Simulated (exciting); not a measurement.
**Core excitons at the I L₃ edge of AgI**

Aim: the I L₃ absorption edge of AgI with the electron–hole interaction treated explicitly, and what each term of the kernel does.

Method: X-ray absorption, core-level Bethe-Salpeter equation, exchange and statically screened direct term, Tamm-Dancoff, all-electron LAPW+lo LDA, in exciting sodium.

## (1) Starting point

The structure is tetragonal, space group I-4m2 (No. 119). Conventional cell: a = 4.789 Å, b = 4.789 Å, c = 6.390 Å, α = 90.00°, β = 90.00°, γ = 90.00°. Nearest to I lie 4 Ag at 2.88 Å. Ag has 4 I at 2.88 Å nearest. Farther neighbours and most contacts between anions are not listed.

Structure file:

```cif
data_structure
_symmetry_space_group_name_H-M 'I-4m2'
_symmetry_Int_Tables_number 119
_cell_length_a 4.7892
_cell_length_b 4.7892
_cell_length_c 6.3895
_cell_angle_alpha 90.000
_cell_angle_beta 90.000
_cell_angle_gamma 90.000
_cell_volume 146.55
loop_
_atom_site_label
_atom_site_type_symbol
_atom_site_symmetry_multiplicity
_atom_site_Wyckoff_symbol
_atom_site_fract_x
_atom_site_fract_y
_atom_site_fract_z
_atom_site_occupancy
I1 I 2 a 0.00000 0.00000 0.00000 1
Ag1 Ag 2 d 0.50000 0.00000 0.25000 1
```

Differences between curves are given as r.m.s. difference over r.m.s. height.

## (2) Ground state

The species files are the program's own, with muffin-tin radii set in the input.

input.xml

```
<input>
  <title>AgI</title>
  <structure speciespath="." autormt="false" epslat="1.0e-5">
    <crystal>
      <basevect>-4.5251003827 4.5251003827 6.0372459992</basevect>
      <basevect>4.5251003827 -4.5251003827 6.0372459992</basevect>
      <basevect>4.5251003827 4.5251003827 -6.0372459992</basevect>
    </crystal>
    <species speciesfile="I.xml" rmt="2.300">
      <atom coord="0.0000000000 0.0000000000 0.0000000000"/>
    </species>
    <species speciesfile="Ag.xml" rmt="2.300">
      <atom coord="0.2500000000 0.7500000000 0.5000000000"/>
    </species>
  </structure>
  <groundstate do="fromscratch" xctype="LDA_PW" ngridk="4 4 4" rgkmax="7" gmaxvr="14" nempty="8" swidth="0.001" maxscl="100" epsengy="1e-5"/>
</input>
```

Launch:

```console
$ OMP_NUM_THREADS=1 mpirun -n 4 exciting
```

Numbers of over 12 decimals in the logs are rounded to 6 here.

The program printed:

```text
EXCITING SODIUM started
********************************************************************************
* Ground-state run starting from atomic densities                              *
********************************************************************************
+ Starting initialization                                                      +
[... lattice and species ...]
 Spin treatment                             :    spin-unpolarised
 Number of Bravais lattice symmetries       :      16
[...]
valence-band maximum at    1      0.0000  0.0000  0.0000
     conduction-band minimum at    1      0.0000  0.0000  0.0000
+ Self-consistent loop stopped                                                 +
 STATE.OUT is written
********************************************************************************
* Groundstate module stopped                                                   *
********************************************************************************
 Total time spent (seconds)                 :        19.25
| EXCITING SODIUM stopped                                                      =
[key lines of the parts left out:]
Total energy                               :    -12425.72360776
Fermi energy                               :         0.08078513
```

The job ended after 21 s (4 MPI ranks of Intel Xeon at 2.70GHz, shared host).

The mesh shows a gap of 0.99 eV. Core levels (Dirac, from the valence top):

```
atom  level  energy (eV)
   I  2s1/2      -5080.6
   I  2p1/2      -4768.9
   I  2p3/2      -4470.6
   I  3s1/2      -1020.4
   I  3p1/2       -891.4
   I  3p3/2       -835.2
   I  3d3/2       -606.9
   I  3d5/2       -595.1
   I  4s1/2       -174.3
   I  4p1/2       -129.2
   I  4p3/2       -118.1
```

## (3) A richer basis for the empty states

Each species file gets more local orbitals, built from u and its energy derivative at 0.15 Ha and u at 0.9 Ha.

input.xml is that of step 2.

SPECIES.xml, added lines

```
<lo l="L">  <!-- L = 0, 1, 2 -->
  <wf matchingOrder="0" trialEnergy="0.1500" searchE="false"/>
  <wf matchingOrder="1" trialEnergy="0.1500" searchE="false"/>
  <wf matchingOrder="0" trialEnergy="0.9000" searchE="false"/>
</lo>
```

Launch:

```console
$ OMP_NUM_THREADS=1 mpirun -n 4 exciting
```

The program printed:

```text
EXCITING SODIUM started
********************************************************************************
* Ground-state run starting from atomic densities                              *
********************************************************************************
+ Starting initialization                                                      +
[... lattice and species ...]
 Spin treatment                             :    spin-unpolarised
 Number of Bravais lattice symmetries       :      16
[...]
valence-band maximum at    1      0.0000  0.0000  0.0000
     conduction-band minimum at    1      0.0000  0.0000  0.0000
+ Self-consistent loop stopped                                                 +
 STATE.OUT is written
********************************************************************************
* Groundstate module stopped                                                   *
********************************************************************************
 Total time spent (seconds)                 :        20.79
| EXCITING SODIUM stopped                                                      =
[key lines of the parts left out:]
Total energy                               :    -12425.72399578
Fermi energy                               :         0.08107780
```

Elapsed: 22 s, on 4 MPI ranks.

Against the first ground state the total energy moves by -5 meV an atom and the gap by 0.00 eV.

## (4) Screening, kernels and BSE for I atom 1

The absorber has 4 Ag at 2.88 Å (tetrahedral, site symmetry -4m2).

input.xml: that of step 3 with these lines changed.

```diff
@@ -15,3 +15,19 @@
   </structure>
-  <groundstate do="fromscratch" xctype="LDA_PW" ngridk="4 4 4" rgkmax="7" gmaxvr="14" nempty="8" swidth="0.001" maxscl="100" epsengy="1e-5"/>
+  <groundstate do="skip" xctype="LDA_PW" ngridk="4 4 4" rgkmax="7" gmaxvr="14" nempty="8" swidth="0.001" maxscl="100" epsengy="1e-5"/>
+  <xs xstype="BSE" ngridk="3 3 4" ngridq="3 3 4" vkloff="0.097 0.273 0.493" rgkmax="7" nempty="30" gqmax="3" lmaxapwwf="5" lmaxemat="3" broad="0.05659" tevout="true">
+    <energywindow intv="163.885 165.502" points="439"/>
+    <screening screentype="full" nempty="52"/>
+    <BSE xas="true" xasspecies="1" xasatom="1" xasedge="L3" bsetype="singlet" nstlxas="1 26"/>
+    <qpointset>
+      <qpoint>0 0 0</qpoint>
+    </qpointset>
+    <plan>
+      <doonly task="xsgeneigvec"/>
+      <doonly task="writepmatxs"/>
+      <doonly task="scrgeneigvec"/>
+      <doonly task="scrwritepmat"/>
+      <doonly task="screen"/>
+      <doonly task="scrcoulint"/>
+    </plan>
+  </xs>
 </input>
```

input.xml for the exchange start (cutoff and plan only)

```
  gqmax="2"
  <plan>
    <doonly task="exccoulint"/>
  </plan>
```

input.xml for the last start (plan only)

```
  <plan>
    <doonly task="bse"/>
  </plan>
```

Launch:

```console
$ OMP_NUM_THREADS=1 mpirun -n 4 exciting
$ OMP_NUM_THREADS=1 mpirun -n 4 exciting
$ OMP_NUM_THREADS=4 exciting
```

The program printed:

```text
| EXCITING SODIUM started for task xsgeneigvec ( 301)                          =
One-shot GS runs for BSE calculations
One-shot GS runs for k+qmt/2 grids
Info(xsgeneigvec): Generating eigenvectors for Q-point      1
Info(xsgeneigvec): Generation of eigenvectors finished
| EXCITING SODIUM started for task writepmatxs ( 320)                          =
Info(writepmatxs): Momentum matrix elements finished
| EXCITING SODIUM started for task scrgeneigvec ( 401)                         =
One-shot GS runs for BSE calculations
One-shot GS runs for k+qmt/2 grids
[...]
Info(setup_bse_block): Setting up RR part of hamiltonian
Info(setup_bse_block): Singlet spin state
Info(bse): Diagonalizing RR Hamiltonian (TDA)
Info(bse): Invoking Lapack routine ZHEEVR
      3744 eigen solutions found in the interval:
         i1=       1 i2=    3744
Info(bse): Writing excition energies and oscillator strengths to text file.
Info(makespectrum_dist): Making spectrum using formula for coupling with time reversed AR basis.
Info(makespectrum_dist): Using formalism for vanishing momentum transfer.
Info(writederived): Writing quantities derived from the macroscopic dielectric function.
Info(bselauncher): Spectrum finished for iqmt=  1
Info(bselauncher): All done for BSE type singlet
```

Elapsed: 10 min, on 4 MPI ranks.

Wall time by task: xsgeneigvec 4.9 s, writepmatxs 5.5 s, scrgeneigvec 2.4 s, scrwritepmat 3.1 s, screen 96 s, scrcoulint 2.1 min, exccoulint 5.6 min, bse 45 s.

The I L₃ spectrum of I atom 1 (energy from the Kohn–Sham onset, core level to the lowest empty state found on the meshes used, 4471.54 eV; the ground-state mesh sets it, and the shifted mesh has its lowest transition 0.53 eV above it; Im ε scaled to the maximum of the singlet run; cut below the end of the band set):

```
E (eV)  Im ε
  -9.5  0.03
  -9.0  0.03
  -8.5  0.03
  -8.0  0.03
  -7.5  0.04
  -7.0  0.04
  -6.5  0.04
  -6.0  0.05
  -5.5  0.05
  -5.0  0.06
  -4.5  0.06
  -4.0  0.07
  -3.5  0.08
  -3.0  0.09
  -2.5  0.10
  -2.0  0.12
  -1.5  0.14
  -1.0  0.17
  -0.5  0.20
   0.0  0.25
   0.5  0.31
   1.0  0.37
   1.5  0.43
   2.0  0.49
   2.5  0.55
   3.0  0.60
   3.5  0.66
   4.0  0.70
   4.5  0.72
   5.0  0.73
   5.5  0.73
   6.0  0.75
   6.5  0.79
   7.0  0.84
   7.5  0.89
   8.0  0.95
   8.5  0.98
   9.0  1.00
   9.5  1.00
  10.0  1.00
  10.5  0.99
  11.0  0.99
  11.5  0.98
  12.0  0.96
  12.5  0.92
  13.0  0.87
  13.5  0.82
  14.0  0.78
  14.5  0.75
  15.0  0.74
  15.5  0.73
  16.0  0.74
  16.5  0.76
  17.0  0.78
  17.5  0.78
  18.0  0.76
  18.5  0.74
  19.0  0.73
  19.5  0.73
  20.0  0.73
  20.5  0.74
  21.0  0.75
```

Maxima (height): 9.1 eV (1.00) and 17.3 eV (0.78).

The Hamiltonian has 3744 rows. The lowest groups of eigenvalues and the brightest ones, on the scale above (the program counts from the shifted mesh's onset, 0.53 eV higher). Core spinors bring spin-forbidden partners, so dark means forbidden by spin or by symmetry, and the shifted mesh splits states that symmetry would keep together:

```
energy (eV)  states within 10 meV  relative strength
     -0.030                     4               0.33
      0.606                     4               0.41
      0.856                     4               0.30
      1.041                     4               0.48
      1.088                     4               0.47
      1.166                     4               0.38
      8.050                     4               0.95
      8.072                     4               1.00
      8.797                     4               0.58
     10.005                     4               0.85
     10.677                     4               0.69
     11.708                     4               0.64
```

## (5) Independent particles

input.xml: that of step 4 with these lines changed.

```diff
@@ -19,3 +19,3 @@
     <screening screentype="full" nempty="52"/>
-    <BSE xas="true" xasspecies="1" xasatom="1" xasedge="L3" bsetype="singlet" nstlxas="1 26"/>
+    <BSE xas="true" xasspecies="1" xasatom="1" xasedge="L3" bsetype="IP" nstlxas="1 26"/>
     <qpointset>
@@ -24,8 +24,3 @@
     <plan>
-      <doonly task="xsgeneigvec"/>
-      <doonly task="writepmatxs"/>
-      <doonly task="scrgeneigvec"/>
-      <doonly task="scrwritepmat"/>
-      <doonly task="screen"/>
-      <doonly task="scrcoulint"/>
+      <doonly task="bse"/>
     </plan>
```

Launch:

```console
$ OMP_NUM_THREADS=4 exciting
```

The program printed:

```text
| EXCITING SODIUM started for task bse ( 445)                                  =
Info(bselauncher): Init time:    1.124960
Info(bselauncher): Setting up and diagonalizing BSE Hamiltonian.
Info(bselauncher): Using momentum transfer vectors from list :   1 to  1
Info(bselauncher): Distributing qmt-points over   1 processes.
Info(bselauncher): BSE type: IP
Info(bselauncher): Momentum transfer list index: iqmt=  1
Info(bselauncher): Momentum transfer: vqmtl=   0.000   0.000   0.000
Info(bse): Inspecting occupations...
Info(setranges_modxs): Number of non-reduced k-points:       36
[...]
highest unoccupied state:  44
  Opening gap with a scissor of:      0.000/H      0.000/eV
Info(select_transitions): Number of participating transitions:    3744
Info(bse): Selecting transitions...
Info(bse):bsegap (eV):  4472.076885
Info(bse): IP requested, nothing much to do
Info(bse): Writing excition energies and oscillator strengths to text file.
Info(makespectrum_dist): Making spectrum using formula for coupling with time reversed AR basis.
Info(makespectrum_dist): Using formalism for vanishing momentum transfer.
Info(writederived): Writing quantities derived from the macroscopic dielectric function.
Info(bselauncher): Spectrum finished for iqmt=  1
Info(bselauncher): All done for BSE type IP
```

Wall time 3 s (4 threads).

Maxima (height): 13.0 eV (1.00) and 18.6 eV (0.90). The spectrum differs from the singlet run by 26 % r.m.s. Moving the earlier curve by +3.0 eV leaves 11 %. The highest maximum lies at 13.0 eV (1.00), against 9.1 eV (1.00).

## (6) Exchange alone

input.xml: that of step 5 with these lines changed.

```diff
@@ -19,3 +19,3 @@
     <screening screentype="full" nempty="52"/>
-    <BSE xas="true" xasspecies="1" xasatom="1" xasedge="L3" bsetype="IP" nstlxas="1 26"/>
+    <BSE xas="true" xasspecies="1" xasatom="1" xasedge="L3" bsetype="RPA" nstlxas="1 26"/>
     <qpointset>
```

Launch:

```console
$ OMP_NUM_THREADS=4 exciting
```

The program printed:

```text
| EXCITING SODIUM started for task bse ( 445)                                  =
Info(bselauncher): Init time:    1.133721
Info(bselauncher): Setting up and diagonalizing BSE Hamiltonian.
Info(bselauncher): Using momentum transfer vectors from list :   1 to  1
Info(bselauncher): Distributing qmt-points over   1 processes.
Info(bselauncher): BSE type: RPA
Info(bselauncher): Momentum transfer list index: iqmt=  1
Info(bselauncher): Momentum transfer: vqmtl=   0.000   0.000   0.000
Info(bse): Inspecting occupations...
Info(setranges_modxs): Number of non-reduced k-points:       36
[...]
Info(setup_bse_block): Setting up RR part of hamiltonian
Info(setup_bse_block): Using RPA approximation
Info(bse): Diagonalizing RR Hamiltonian (TDA)
Info(bse): Invoking Lapack routine ZHEEVR
      3744 eigen solutions found in the interval:
         i1=       1 i2=    3744
Info(bse): Writing excition energies and oscillator strengths to text file.
Info(makespectrum_dist): Making spectrum using formula for coupling with time reversed AR basis.
Info(makespectrum_dist): Using formalism for vanishing momentum transfer.
Info(writederived): Writing quantities derived from the macroscopic dielectric function.
Info(bselauncher): Spectrum finished for iqmt=  1
Info(bselauncher): All done for BSE type RPA
```

The job ended after 51 s (4 threads).

Maxima (height): 13.0 eV (1.00) and 18.6 eV (0.90). The spectrum is that of the independent-particle run within 1 %.

## (7) Direct term alone

input.xml: that of step 6 with these lines changed.

```diff
@@ -19,3 +19,3 @@
     <screening screentype="full" nempty="52"/>
-    <BSE xas="true" xasspecies="1" xasatom="1" xasedge="L3" bsetype="RPA" nstlxas="1 26"/>
+    <BSE xas="true" xasspecies="1" xasatom="1" xasedge="L3" bsetype="triplet" nstlxas="1 26"/>
     <qpointset>
```

Launch:

```console
$ OMP_NUM_THREADS=4 exciting
```

The program printed:

```text
| EXCITING SODIUM started for task bse ( 445)                                  =
Info(bselauncher): Init time:    0.936131
Info(bselauncher): Setting up and diagonalizing BSE Hamiltonian.
Info(bselauncher): Using momentum transfer vectors from list :   1 to  1
Info(bselauncher): Distributing qmt-points over   1 processes.
Info(bselauncher): BSE type: triplet
Info(bselauncher): Momentum transfer list index: iqmt=  1
Info(bselauncher): Momentum transfer: vqmtl=   0.000   0.000   0.000
Info(bse): Inspecting occupations...
[...]
Info(setup_bse_block): Setting up RR part of hamiltonian
Info(setup_bse_block): Triplet spin state
Info(bse): Diagonalizing RR Hamiltonian (TDA)
Info(bse): Invoking Lapack routine ZHEEVR
      3744 eigen solutions found in the interval:
         i1=       1 i2=    3744
Info(bse): Writing excition energies and oscillator strengths to text file.
Info(makespectrum_dist): Making spectrum using formula for coupling with time reversed AR basis.
Info(makespectrum_dist): Using formalism for vanishing momentum transfer.
Info(writederived): Writing quantities derived from the macroscopic dielectric function.
Info(bselauncher): Spectrum finished for iqmt=  1
Info(bselauncher): All done for BSE type triplet
```

Elapsed: 57 s, on 4 threads.

Maxima (height): 9.1 eV (1.00) and 17.3 eV (0.78). The spectrum is that of the singlet run within 1 %.

## (8) Broadening

Changed against the first singlet run: half width (eV) from 1.54 to 4.62.

input.xml: that of step 7 with these lines changed.

```diff
@@ -16,6 +16,6 @@
   <groundstate do="skip" xctype="LDA_PW" ngridk="4 4 4" rgkmax="7" gmaxvr="14" nempty="8" swidth="0.001" maxscl="100" epsengy="1e-5"/>
-  <xs xstype="BSE" ngridk="3 3 4" ngridq="3 3 4" vkloff="0.097 0.273 0.493" rgkmax="7" nempty="30" gqmax="3" lmaxapwwf="5" lmaxemat="3" broad="0.05659" tevout="true">
+  <xs xstype="BSE" ngridk="3 3 4" ngridq="3 3 4" vkloff="0.097 0.273 0.493" rgkmax="7" nempty="30" gqmax="3" lmaxapwwf="5" lmaxemat="3" broad="0.16978" tevout="true">
     <energywindow intv="163.885 165.502" points="439"/>
     <screening screentype="full" nempty="52"/>
-    <BSE xas="true" xasspecies="1" xasatom="1" xasedge="L3" bsetype="triplet" nstlxas="1 26"/>
+    <BSE xas="true" xasspecies="1" xasatom="1" xasedge="L3" bsetype="singlet" nstlxas="1 26"/>
     <qpointset>
```

Launch:

```console
$ OMP_NUM_THREADS=4 exciting
```

The program printed:

```text
| EXCITING SODIUM started for task bse ( 445)                                  =
Info(bselauncher): Init time:    1.027937
Info(bselauncher): Setting up and diagonalizing BSE Hamiltonian.
Info(bselauncher): Using momentum transfer vectors from list :   1 to  1
Info(bselauncher): Distributing qmt-points over   1 processes.
Info(bselauncher): BSE type: singlet
Info(bselauncher): Momentum transfer list index: iqmt=  1
Info(bselauncher): Momentum transfer: vqmtl=   0.000   0.000   0.000
Info(bse): Inspecting occupations...
[...]
Info(setup_bse_block): Setting up RR part of hamiltonian
Info(setup_bse_block): Singlet spin state
Info(bse): Diagonalizing RR Hamiltonian (TDA)
Info(bse): Invoking Lapack routine ZHEEVR
      3744 eigen solutions found in the interval:
         i1=       1 i2=    3744
Info(bse): Writing excition energies and oscillator strengths to text file.
Info(makespectrum_dist): Making spectrum using formula for coupling with time reversed AR basis.
Info(makespectrum_dist): Using formalism for vanishing momentum transfer.
Info(writederived): Writing quantities derived from the macroscopic dielectric function.
Info(bselauncher): Spectrum finished for iqmt=  1
Info(bselauncher): All done for BSE type singlet
```

Run time: 51 s. Hardware: 4 threads.

The spectrum differs from the singlet run by 23 % r.m.s. The highest maximum lies at 10.6 eV (0.73), against 9.1 eV (1.00). Only the width of each line changes; the area stays. A table step wider than the lines misses their tops.

```
E (eV)  first run  this run
 -12.0       0.02      0.06
 -11.0       0.02      0.07
 -10.0       0.03      0.07
  -9.0       0.03      0.08
  -8.0       0.03      0.09
  -7.0       0.04      0.11
  -6.0       0.05      0.12
  -5.0       0.06      0.14
  -4.0       0.07      0.16
  -3.0       0.09      0.19
  -2.0       0.12      0.23
  -1.0       0.17      0.27
   0.0       0.25      0.32
   1.0       0.37      0.37
   2.0       0.49      0.43
   3.0       0.60      0.49
   4.0       0.70      0.54
   5.0       0.73      0.59
   6.0       0.75      0.63
   7.0       0.84      0.67
   8.0       0.95      0.70
   9.0       1.00      0.72
  10.0       1.00      0.73
  11.0       0.99      0.73
  12.0       0.96      0.73
  13.0       0.87      0.71
  14.0       0.78      0.69
  15.0       0.74      0.67
  16.0       0.74      0.66
  17.0       0.78      0.64
  18.0       0.76      0.62
  19.0       0.73      0.60
  20.0       0.73      0.58
  21.0       0.75      0.54
```

(Continued in part 2 of 2.)

[Banner, clock and machine lines of the logs are left out without a mark of their own.]

[Logs are printed without paths, hosts, clocks, repeated set-up lines and the standing remarks that a program may print on its own settings, such as how far it seeks lower states.]

[Hosts, paths, dates, database ids (printed as entryN), source tags and the programs' standing remarks are cut or masked in the printed files.]
